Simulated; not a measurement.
Entries from a set of simulations; values are calculated unless marked as measured.

### SrC2 (R-3m): from the cell to its phonons

The structure is trigonal, space group R-3m (No. 166). Conventional cell: a = 4.993 Å, b = 4.993 Å, c = 6.924 Å, α = 90.00°, β = 90.00°, γ = 120.00°. Nearest to Sr lie 14 C at 2.83 to 3.39 Å. Nearest to C lie 4 C at 1.26 to 3.07 Å and 7 Sr at 2.83 to 3.39 Å. Farther neighbours are not listed.

* method: DFT r2SCAN, scalar-relativistic, plane waves, PAW
* program: unnamed code
* settings of one run: cutoff 500 eV, 9×9×9 k-mesh, 3×3×3 q-mesh, fixed occupations
* cost: 5 runs, 18 min in all on 4 threads of Arm Neoverse V1, shared host (the runs of this entry)
* notes: The program’s warnings: phonon interpolation lacks quadrupole term. The program warns that the interpolation holds no quadrupole term, so branches close to Γ can be off in this crystal. These are harmonic frequencies at zero temperature: anharmonic shifts, linewidths and thermal expansion are left out.
* space group after relaxation (within 0.01 Å): R-3m
* volume per atom: 16.6 Å³
* gap on the k-mesh: 2.16 eV
* highest optical mode at the zone centre (no LO-TO term): 1878 cm⁻¹
* top of the zone-centre spectrum with the field: 1878 cm⁻¹
* lowest optical zone-centre mode: 148 cm⁻¹
* mean high-frequency dielectric constant: 4.24
* mean static dielectric constant: 16.9
* largest Born charge (third of the trace): 2.53 e
* lowest mode on the q mesh (acoustic modes at Γ apart): 39.3 cm⁻¹
* highest frequency on the path or at a solved wavevector: 1888 cm⁻¹
* zero-point energy per atom: 71.6 meV
* heat capacity at 300 K: 20.3 J/(mol atoms K)
* vibrational entropy at 300 K: 27.5 J/(mol atoms K)
* Debye temperature (second moment): 1227 K
* imaginary modes on the 3×3×3 q mesh: none

The structure is a minimum as far as tested: no mode is imaginary at the 6 irreducible wavevectors of the 3×3×3 mesh, and the softest away from the acoustic zeros lies at 39 cm⁻¹. Without the field, the optical modes at Γ span 148 to 1878 cm⁻¹.

[Hosts, paths, dates, database ids (printed as entryN), source tags and the programs' standing remarks are cut or masked in the printed files.]
